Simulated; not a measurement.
# NbN (P6_3/mmc): phonons and vibrational spectra, part 2 of 2

Aim: the vibrations of NbN (P6_3/mmc), their spectra, and whether the structure is stable.

DFT PBEsol, scalar-relativistic, plane waves, PAW.

So far: Starting point; Bringing the structure to rest. The relaxed cell has a = 2.959, c = 5.507 Å (conventional setting).

### Step 3. Relaxing to small forces for the phonons

Phonons need a cell at rest on their own settings, so the relaxation is repeated with tight tolerances on forces and stress, using the mesh and the filling of the phonon run that follows.

input.yaml reads:

```yaml
crystal:
  lattice:
    - [2.9587501649, 0.0, 0.0]
    - [-1.4793750825, 2.5623528063, 0.0]
    - [0.0, 0.0, 5.5066126141]
  atoms:
    - { symbol: Nb, position: [0.3333333333, 0.6666666667, 0.25] }
    - { symbol: Nb, position: [0.6666666667, 0.3333333333, 0.75] }
    - { symbol: "N", position: [0.0, 0.0, 0.0] }
    - { symbol: "N", position: [0.0, 0.0, 0.5] }
kpoints:
  mp_grid: { grid: [21, 21, 10] }
hamiltonian:
  xc: pbesol
scf:
  occupations: { method: methfessel_paxton, width: 0.2 }
output:
  forces: true
  stress: true
  eigenvalues: true
relax:
  adjacent_minimum: "off"
  f_tol: 0.001
  max_steps: 60
  cell: { stress_tol: 0.01 }
```

Run with:

```console
> dft run input.yaml --threads 8 --pin off --max-ram 14336MiB --backend cpu --events-out ev --progress --plain --runs-dir out
```

Numbers of over 12 decimals in the logs are rounded to 6 here.

What it wrote:

```text
[...]
Crystal: 4 atoms, lattice volume = 41.748 Å³
Basis set: ecut = 420 eV, 799 PW (Γ), exchange–correlation on 40×40×80 points (8 copies of the dense FFT grid, shifted against one another)
Bands: 22, of which v1, the nominal top of the filled ones, is band 18 counted from 1 (17 counted from 0)
Symmetry: 24 space group operations
[...]
k-points: 288 of 4410
[...]
--- Relaxed structure (3 steps of the walk, 2 accepted, 1 SCFs on fresh bases) ---
[...]
cell:  # Å, volume = 41.7463 Å³
    - [2.958616, 2.8866233367532524e-11, 0.0]
    - [-1.479308, 2.562237, 0.0]
    - [0.0, 0.0, 5.506936]
  atoms:
    - { symbol: Nb, position: [0.333333, 0.666667, 0.250000] }
    - { symbol: Nb, position: [0.666667, 0.333333, 0.750000] }
    - { symbol: N, position: [0, 0, 0.0] }
    - { symbol: N, position: [0, 0, 0.500000] }
[key lines of the parts left out:]
SCF converged after 4 iterations
Free energy (F): -9753.116383 eV
Fermi energy:    20.451951 eV
P = ⅓ Tr σ = -0.0001 GPa (-0.001 kbar)
```

Wall time 6.5 s (8 threads of Arm Neoverse V2, shared host); peak memory 0.54 GiB; 46 s of CPU time.

Little changed from the start: no atom moved by 0.005 Å and no cell edge by 0.1 %.

Numbers from this step:

| Item | Value |
| --- | --- |
| pressure | -6.27e-5 GPa |

The forces vanish by symmetry and the pressure is 0.000 GPa, within the tolerances set. The cell now holds 10.44 Å³/atom.

### Step 4. Modes at Γ

The zone centre comes first: it holds the modes that light can see, as far as symmetry allows. No field response is asked, since the mesh shows no gap.

input.yaml, the sections that differ from step 3:

```yaml
crystal:
  lattice:
    - [2.9586158861, 0.0, 0.0]
    - [-1.4793079431, 2.5622365174, 0.0]
    - [0.0, 0.0, 5.506935769]
  atoms:
    - { symbol: Nb, position: [0.3333333333, 0.6666666667, 0.25] }
    - { symbol: Nb, position: [0.6666666667, 0.3333333333, 0.75] }
    - { symbol: "N", position: [0.0, 0.0, 0.0] }
    - { symbol: "N", position: [0.0, 0.0, 0.5] }
output:
  eigenvalues: true
phonons:
  method: dfpt
# kpoints, hamiltonian, scf: as in step 3
# relax: removed
```

What it wrote:

```text
[...]
Crystal: 4 atoms, lattice volume = 41.746 Å³
Basis set: ecut = 420 eV, 799 PW (Γ), exchange–correlation on 40×40×80 points (8 copies of the dense FFT grid, shifted against one another)
Bands: 22, of which v1, the nominal top of the filled ones, is band 18 counted from 1 (17 counted from 0)
Symmetry: 24 space group operations
k-points: 1166 of 4410 (irreducible under 2 space group operations, time reversal used)
[...]
SCF iter   1: F=—  HF=-9753.138905 eV  |F-HF|=—  |Δ(HF+E_count)|=         —  Δρ=1.73e-2  dr2=1.04e-1  ethr=1.77e-3  ⟨swp⟩=5.0  Hψ=241779  notcnv=0
automatic band count: the SCF goes on with 26 bands, as 22 were too few: they end inside the smearing window of the response
[...]
SCF iter   2: F=—  HF=-9753.118150 eV  |F-HF|=—  |Δ(HF+E_count)|=   2.08e-2  S|Δr|=    0.00e0  Δρ=6.86e-3  dr2=9.68e-3  ethr=2.88e-4  ⟨swp⟩=1.1  Hψ=39746  notcnv=0
[...]
SCF iter   9: F=-9753.116383 eV  HF=-9753.116383 eV  |F-HF|=3.64e-12  |Δ(HF+E_count)|=  1.46e-11  S|Δr|=    0.00e0  Δρ=9.89e-8  dr2=3.13e-12  ethr=1.00e-12  ⟨swp⟩=9.2  Hψ=132709  notcnv=0
SCF 1 converged in 9 iterations: F = -9753.116383 eV  dr2 = 3.13e-12
[...]
DFPT response loops at Γ: preconditioner auto → Kerker (q_TF=auto, 2.662 Å⁻¹) (partly filled bands, converged f_vac=0.000); β = 1.00, the filter's whole step (`scf.mixing.beta` (0.50) is not read by the response loops under this deck's `scf.mixing.preconditioner`; to damp them name `kerker` or `kerker_dos`, under which they read `scf.mixing.beta`, and type it under 1.00, their step now; both keys bind the ground state too); Broyden in place of MSR1
SCF converged after 9 iterations
[...]
Free energy (F): -9753.116383 eV
[...]
Internal energy: -9753.117036 eV  (E = F + TS)
E sigma→0 (E₀):  -9753.116546 eV
Entropy (-TS):   0.000653 eV (0.163 meV/atom)
Fermi energy:    20.451950 eV
[...]
--- Band table (eV; the first three rows and the last of 1166) ---
  k-point 0: bands = [... 14 lower, 16.2637, 17.5003, 17.6794, 19.3425, 19.3425, 20.7189, 20.7189, 21.1128, ... 4 higher]
  k-point 1: bands = [... 14 lower, 16.1992, 16.8205, 18.3089, 19.4608, 19.4608, 20.7794, 20.7794, 21.0982, ... 4 higher]
  k-point 2: bands = [... 14 lower, 16.0370, 16.0370, 18.9546, 19.7800, 19.7800, 20.9454, 20.9454, 21.0472, ... 4 higher]
  k-point 1165: bands = [... 14 lower, 15.3341, 15.3341, 18.9398, 18.9398, 22.5091, 22.5091, 23.9454, 23.9454, ... 4 higher]
--- Phonons (Γ-DFPT): 4 representative perturbations + reference, on 1166 of 4410 k-points (Σ response iterations 12) ---
  k mesh reduced under 2 symmetry operations, with k and −k counted as one. Each operation leaves every solved perturbation unchanged. A smaller set is not used because it would not reduce the number of displacements times k-points to solve
  ASR residual: 7.731e-5 → 0.000e0 eV/Å²; symmetrization residual: 2.321e-6 eV/Å²
  ASR residual per site (eV/Å²): 2.68e-5 2.68e-5 7.73e-5 7.73e-5
  Γ frequencies (cm⁻¹): 0.00 0.00 0.00 176.03 176.03 340.89 457.85 457.85 493.61 493.61 631.97 661.71
  non-analytic LO–TO correction: not included (Born effective charges unavailable; polar crystals: no LO–TO splitting at Γ)
```

Wall time 67 s (8 threads); peak memory 3.5 GiB; 7.4 min of CPU time.

Numbers from this step:

| Property | Result |
| --- | --- |
| sum-rule residual before enforcement | 7.73e-5 eV/Å² |
| point group | 6/mmm |
| highest optical mode at the zone centre (no LO-TO term) | 661.7 cm⁻¹ |
| lowest optical zone-centre mode | 176.0 cm⁻¹ |

Patterns of degenerate modes are one choice out of their space. Modes at Γ, with each element's share of the kinetic energy:

```csv
mode,frequency (cm⁻¹),symmetry,Nb %,N %
1,0.0,acoustic,87,13
2,0.0,acoustic,87,13
3,0.0,acoustic,87,13
4,176.0,E2g,100,0
5,176.0,E2g,100,0
6,340.9,B1g,100,0
7,457.9,E1u,13,87
8,457.9,E1u,13,87
9,493.6,E2u,0,100
10,493.6,E2u,0,100
11,632.0,A2u,13,87
12,661.7,B2u,0,100
```

Displacements in mode 5 (176.0 cm⁻¹), the largest set to 1:
```
Nb1  0.00 -1.00  0.00
Nb2  0.00  1.00  0.00
N3   0.00  0.00  0.00
N4   0.00  0.00  0.00
```

Displacements in mode 8 (457.9 cm⁻¹), the largest set to 1:
```
Nb1  0.00 -0.15  0.00
Nb2  0.00 -0.15  0.00
N3   0.00  1.00  0.00
N4   0.00  1.00  0.00
```

Before it was imposed, the acoustic sum rule was missed by 7.7e-5 eV/Å². Small misses are needed for a sound result but don't prove that mesh and cutoff are converged. The lowest optical mode is real, 176 cm⁻¹.

### Step 5. Phonons on a q mesh

Stability and thermal properties need the whole zone. Linear response on a 3×3×2 q mesh gives force constants as far as a supercell of that size would.

Edit input.yaml of step 4 so:

```diff
@@ -20 +20,9 @@
   method: dfpt
+  qmesh: [3, 3, 2]
+  temperatures: { t_max: 1000, t_step: 50 }
+  qpath:
+    path:
+      - [[0.0, 0.0, 0.0], [0.5, 0.0, 0.0], [0.33333333, 0.33333333, 0.0], [0.0, 0.0, 0.0], [0.0, 0.0, 0.5], [0.5, 0.0, 0.5], [0.33333333, 0.33333333, 0.5], [0.0, 0.0, 0.5]]
+      - [[0.5, 0.0, 0.5], [0.5, 0.0, 0.0]]
+      - [[0.33333333, 0.33333333, 0.5], [0.33333333, 0.33333333, 0.0]]
+    npoints: 10
```

What it wrote:

```text
Warning: phonons: the dynamical matrix that this run interpolates holds no multipole term above the dipole-dipole one, and a site of this crystal is no centre of inversion, so its interpolated transverse optical and acoustic branches and sound speeds can stay off near Gamma, and the density of states and the thermodynamics with them. What a run solves at a wave vector of phonons.qpoints, Gamma apart, where the deck admits one, is free of this, and under fd what a larger phonons.supercell samples
[...]
Crystal: 4 atoms, lattice volume = 41.746 Å³
Basis set: ecut = 420 eV, 799 PW (Γ), exchange–correlation on 40×40×80 points (8 copies of the dense FFT grid, shifted against one another)
Bands: 22, of which v1, the nominal top of the filled ones, is band 18 counted from 1 (17 counted from 0)
Symmetry: 24 space group operations
k-points: 288 of 4410
[...]
SCF iter   1: F=—  HF=-9753.138915 eV  |F-HF|=—  |Δ(HF+E_count)|=         —  Δρ=1.73e-2  dr2=1.04e-1  ethr=1.77e-3  ⟨swp⟩=5.1  Hψ=59613  notcnv=0
[...]
SCF iter   9: F=-9753.116383 eV  HF=-9753.116383 eV  |F-HF|=3.64e-12  |Δ(HF+E_count)|=  1.46e-11  S|Δr|=    0.00e0  Δρ=9.76e-8  dr2=3.03e-12  ethr=1.00e-12  ⟨swp⟩=9.1  Hψ=32719  notcnv=0
SCF 1 converged in 9 iterations: F = -9753.116383 eV  dr2 = 3.03e-12
[...]
SCF iter   1: F=—  HF=-9753.116383 eV  |F-HF|=—  |Δ(HF+E_count)|=         —  Δρ=2.67e-7  dr2=2.57e-11  ethr=7.45e-9  ⟨swp⟩=3.7  Hψ=48405  notcnv=0
eigensolver tolerance schedule: the retry pair's looser diagonalisation over-reported the residual by 104455.79 of it (diagonalisation noise at 0.34 of the residual, at the tolerance the schedule requests for it); recorded, not acted on — ethr = c·dr2/N_el stays at c = 1.0e-1
[...]
SCF iter   2: F=—  HF=-9753.116383 eV  |F-HF|=—  |Δ(HF+E_count)|=  2.20e-10  S|Δr|=    0.00e0  Δρ=1.74e-7  dr2=1.37e-11  ethr=1.00e-12  ⟨swp⟩=2.3  Hψ=11637  notcnv=0
SCF iter   3: F=-9753.116383 eV  HF=-9753.116383 eV  |F-HF|=5.46e-12  |Δ(HF+E_count)|=    0.00e0  S|Δr|=    0.00e0  Δρ=8.60e-8  dr2=3.38e-12  ethr=1.00e-12  ⟨swp⟩=2.1  Hψ=12648  notcnv=0
SCF 2 converged in 3 iterations: F = -9753.116383 eV  dr2 = 3.38e-12
phonons: the bands overlap, so this run is a metal and interpolates without the dipole-dipole term. If the crystal is really an insulator or semiconductor, its LO-TO splitting is missing
NSCF: frozen V_eff on 288 k-points
[...]
DFPT response loops at q = (0, 0, 0) (fractional): preconditioner auto → Kerker (q_TF=auto, 2.662 Å⁻¹) (partly filled bands, converged f_vac=0.000); β = 1.00, the filter's whole step (`scf.mixing.beta` (0.50) is not read by the response loops under this deck's `scf.mixing.preconditioner`; to damp them name `kerker` or `kerker_dos`, under which they read `scf.mixing.beta`, and type it under 1.00, their step now; both keys bind the ground state too); Broyden in place of MSR1
[...]
SCF converged after 9 iterations
[...]
Free energy (F): -9753.116383 eV
[...]
Internal energy: -9753.117036 eV  (E = F + TS)
E sigma→0 (E₀):  -9753.116546 eV
Entropy (-TS):   0.000653 eV (0.163 meV/atom)
Fermi energy:    20.451950 eV
[...]
--- Band table (eV; the first three rows and the last of 288) ---
  k-point 0: bands = [... 14 lower, 16.2637, 17.5003, 17.6794, 19.3425, 19.3425, 20.7189, 20.7189, 21.1128, ... 4 higher]
  k-point 1: bands = [... 14 lower, 16.1992, 16.8205, 18.3089, 19.4608, 19.4608, 20.7794, 20.7794, 21.0982, ... 4 higher]
  k-point 2: bands = [... 14 lower, 16.0370, 16.0370, 18.9546, 19.7800, 19.7800, 20.9454, 20.9454, 21.0472, ... 4 higher]
  k-point 287: bands = [... 14 lower, 15.4481, 15.4481, 19.7858, 19.7858, 22.1858, 22.1858, 23.9466, 23.9466, ... 4 higher]
--- Phonons (Γ-DFPT): 4 representative perturbations + reference (Σ response iterations 12) ---
  ASR residual: 7.362e-5 → 0.000e0 eV/Å²; symmetrization residual: 5.538e-7 eV/Å²
  ASR residual per site (eV/Å²): 3.16e-5 3.16e-5 7.36e-5 7.36e-5
[...]
--- Phonons (arbitrary-q DFPT): 6 irreducible q on the 3×3×2 mesh ---
  q = [0.0000, 0.0000, 0.0000] (star 1, of the zone-centre solve; hermiticity 3.85e-8, symmetrization 2.73e-11): -0.00 -0.00 -0.00 176.03 176.03 340.89 457.85 457.85 493.61 493.61 631.97 661.71
  q = [0.0000, 0.0000, -0.5000] (star 1, 4 solved perturbations in 2616 linear systems a pass and spin channel, the states on 1166 of 4410 k-point pairs; hermiticity 1.15e-7, symmetrization 4.78e-10): 132.83 132.83 132.83 132.83 241.29 241.29 473.31 473.31 473.31 473.31 655.75 655.75
[...]
sum rule: each row above includes the acoustic sum rule's correction from the zone centre's row sums; it moved no ω² by more than (1.20 cm⁻¹)²
  mesh force constants: q→R imaginary residual 0.00e0; ASR residual 7.362e-5 → 0.000e0 eV/Å²; symmetrization residual 1.421e-14 eV/Å²
  interpolated dispersion: 93 rows × 12 modes
  density of states and harmonic sums: on the 24×24×12 q-mesh, interpolated from the force constants of a 3×3×2 supercell (no non-analytic term)
  largest difference from the sums on the solved wave vectors: F 3.03e-2 eV, S 4.46e-5 and C_V 1.43e-5 eV/K
  zero-point energy: 0.294482 eV/cell   skipped modes (ω ≤ 0): 3   left out of the sums: 3.62e-5 of the cell's modes: C_V's classical limit lies that fraction below 3 k_B per atom; for a crystal, a wire or a layer, F and S can be off by more, and a phonons.interpolated_qmesh denser along its periods is the remedy for the sampling
```

Run time: 6.7 min. Hardware: 8 threads; peak memory 5.5 GiB; 48 min of CPU time.

Numbers from this step:

```yaml
sum_rule_residual_before_enforcement: 7.36e-5 eV/Å²
lowest_frequency_on_the_path: 0 cm⁻¹
highest_frequency_on_the_path_or_at_a_solved_wavevector: 662.1 cm⁻¹
mean_frequency: 395.9 cm⁻¹
debye_temperature_second_moment: 796 K
logarithmic_mean_frequency: 357.9 cm⁻¹
lowest_mode_on_the_q_mesh_acoustic_modes_at_gamma_apart: 132.8 cm⁻¹
zero_point_energy_per_atom: 73.62 meV
heat_capacity_at_300_k: 18.32 J/(mol atoms K)
vibrational_entropy_at_300_k: 15.27 J/(mol atoms K)
edges_of_the_widest_gap_between_branches_on_path_and_mesh: 340.9, 457.9 cm⁻¹
```

Frequencies (cm⁻¹) solved at each irreducible wavevector; negative means imaginary. Frequencies by wavevector, by row:

```csv
q in reciprocal lattice units,star,mode 1,mode 2,mode 3,mode 4,mode 10,mode 11,mode 12
0 0 0,1,0,0,0,176,493.6,632,661.7
0 0 -0.5,1,132.8,132.8,132.8,132.8,473.3,655.8,655.8
0 0.3333 0,6,186.6,192.3,228.4,271.4,559.4,579,630.5
0 0.3333 -0.5,6,210.2,210.2,229.2,229.2,551.6,600.9,600.9
0.3333 0.3333 0,2,234.7,234.7,267.9,271.4,555.5,555.5,613.9
0.3333 0.3333 -0.5,2,237,237,274.8,274.8,557.1,571.2,571.2
```

Interpolated from a 3×3×2 q mesh, rough between the solved points. The phonon branches at the labelled points (cm⁻¹):

```csv
point,branch 1,branch 2,branch 3,branch 4,branch 9,branch 10,branch 11,branch 12
Γ,0,0,0,176,494,494,632,662
halfway,154,157,214,240,530,534,596,641
M,214,221,241,253,534,578,584,621
halfway,227,236,244,249,532,567,575,617
K,235,235,268,271,545,556,556,614
halfway,172,175,227,258,538,541,584,636
Γ,0,0,0,176,494,494,632,662
halfway,74,74,132,166,487,487,641,662
A,133,133,133,133,473,473,656,656
halfway,188,188,214,214,530,530,618,618
L,230,230,235,235,564,564,592,592
halfway,234,234,250,250,563,563,582,582
H,237,237,275,275,557,557,571,571
halfway,203,203,223,223,538,538,608,608
A,133,133,133,133,473,473,656,656
jump to L,230,230,235,235,564,564,592,592
halfway,219,225,238,246,543,579,581,611
M,214,221,241,253,534,578,584,621
jump to H,237,237,275,275,557,557,571,571
halfway,236,236,273,273,547,556,556,602
K,235,235,268,271,545,556,556,614
```

Tetrahedra on a 24×24×12 mesh, mean over bins of 10 cm-1. Interpolated from a 3×3×2 q mesh, rough between the solved points. Table of phonon density of states by wavenumber; read off at these points:

```csv
wavenumber (cm⁻¹),phonon density of states (1/cm⁻¹/cell)
5,0
25,8.0e-5
55,6.3e-4
75,0.00126
95,0.00221
115,0.00358
145,0.00712
165,0.0113
185,0.0197
205,0.0294
235,0.0742
255,0.0401
275,0.0168
285,0.0394
305,0.0374
325,0.0104
345,0
365,0
395,0
415,0
435,0
465,0.00433
485,0.0146
505,0.0439
515,0.0666
525,0.0512
545,0.0516
555,0.0438
575,0.0403
595,0.0205
615,0.0309
645,0.0104
665,8.1e-4
```

Phonopy on the run's constants, 21x21x11 mesh, Gaussian sigma 5.0 cm-1. Interpolated from a 3×3×2 q mesh, rough between the solved points. Table of partial phonon density of states by wavenumber; read off at these points; values in 1/cm⁻¹/cell:

```csv
wavenumber (cm⁻¹),N,Nb
0.0,1.0e-5,3.7e-5
25.0,9.3e-6,9.5e-5
50.0,6.0e-5,4.3e-4
75.0,1.2e-4,8.7e-4
100.0,2.8e-4,0.00216
125.0,4.3e-4,0.00382
150.0,7.0e-4,0.00715
175.0,0.00105,0.0148
200.0,0.00148,0.0248
225.0,0.00308,0.0559
232.8,0.00318,0.0664
250.0,0.00144,0.0461
275.0,5.4e-4,0.0219
300.0,6.4e-4,0.0363
303.4,6.0e-4,0.0365
325.0,1.2e-4,0.0111
350.0,0,2.4e-5
375.0,0,0
400.0,0,0
425.0,0,0
450.0,1.4e-4,2.0e-5
475.0,0.00795,8.1e-4
500.0,0.0344,0.00155
515.4,0.0597,0.00259
525.0,0.0505,0.00239
550.0,0.0449,0.00190
575.0,0.0372,0.00169
600.0,0.0205,7.9e-4
616.9,0.0284,8.9e-4
625.0,0.0227,8.1e-4
650.0,0.00852,2.6e-4
675.0,3.4e-5,0
```

Harmonic thermodynamic functions per atom, from the density of states. Interpolated from a 3×3×2 q mesh, rough between the solved points. Thermodynamic functions, by row:

```csv
T (K),F_vib (meV/atom),S (J/mol-atom/K),C_V (J/mol-atom/K)
0,73.62,0,0
50,73.59,0.264,0.973
100,73.02,2.255,5.511
200,67.41,8.756,13.63
300,54.9,15.27,18.32
400,36.07,20.91,20.76
500,11.84,25.7,22.11
600,-16.98,29.81,22.91
700,-49.77,33.38,23.42
800,-86.04,36.54,23.76
900,-125.4,39.35,24
1000,-167.5,41.89,24.17
```

Harmonic mean-square displacement, third of the trace. Interpolated from a 3×3×2 q mesh, rough between the solved points. Mean square displacements, by row:

```csv
T (K),Nb1 U_eq (Å²),Nb2 U_eq (Å²),N3 U_eq (Å²),N4 U_eq (Å²)
0,7.80e-4,7.80e-4,0.00236,0.00236
100,9.00e-4,9.00e-4,0.00244,0.00244
300,0.00176,0.00176,0.00316,0.00316
600,0.0033,0.0033,0.00506,0.00506
```

Symmetry leaves 6 wavevectors to solve. The lowest mode among them, the acoustic zeros apart, lies at q = (0, 0, -0.5) and is real, 133 cm⁻¹.

### Step 6. What came out

| Item | Value |
| --- | --- |
| space group after relaxation (within 0.01 Å) | P6_3/mmc |
| volume per atom | 10.4 Å³ |
| electronic character | no gap on this mesh |
| highest optical mode at the zone centre (no LO-TO term) | 662 cm⁻¹ |
| lowest optical zone-centre mode | 176 cm⁻¹ |
| lowest mode on the q mesh (acoustic modes at Γ apart) | 133 cm⁻¹ |
| highest frequency on the path or at a solved wavevector | 662 cm⁻¹ |
| zero-point energy per atom | 73.6 meV |
| heat capacity at 300 K | 18.3 J/(mol atoms K) |
| vibrational entropy at 300 K | 15.3 J/(mol atoms K) |
| Debye temperature (second moment) | 796 K |
| imaginary modes on the 3×3×2 q mesh | none |

The structure is a minimum as far as tested: no mode is imaginary at the 6 irreducible wavevectors of the 3×3×2 mesh, and the softest away from the acoustic zeros lies at 133 cm⁻¹. The optical modes at Γ span 176 to 662 cm⁻¹. The highest mode in this list at Γ, 661.7 cm⁻¹, is mostly motion of N (100 % of the kinetic energy). On the path and the mesh, the widest gap between branches runs from 341 to 458 cm⁻¹. The q mesh stands for a supercell only 8.9 Å across, so branches between the solved wavevectors are rough. With no gap, or one that is small against the smearing, the frequencies hang on the k mesh and the smearing, most of all near Kohn anomalies. These are harmonic frequencies at zero temperature: anharmonic shifts, linewidths and thermal expansion are left out.

[Logs are printed without paths, hosts, clocks, repeated set-up lines and the standing remarks that a program may print on its own settings, such as how far it seeks lower states.]

[Hosts, paths, dates, database ids (printed as entryN), source tags and the programs' standing remarks are cut or masked in the printed files.]
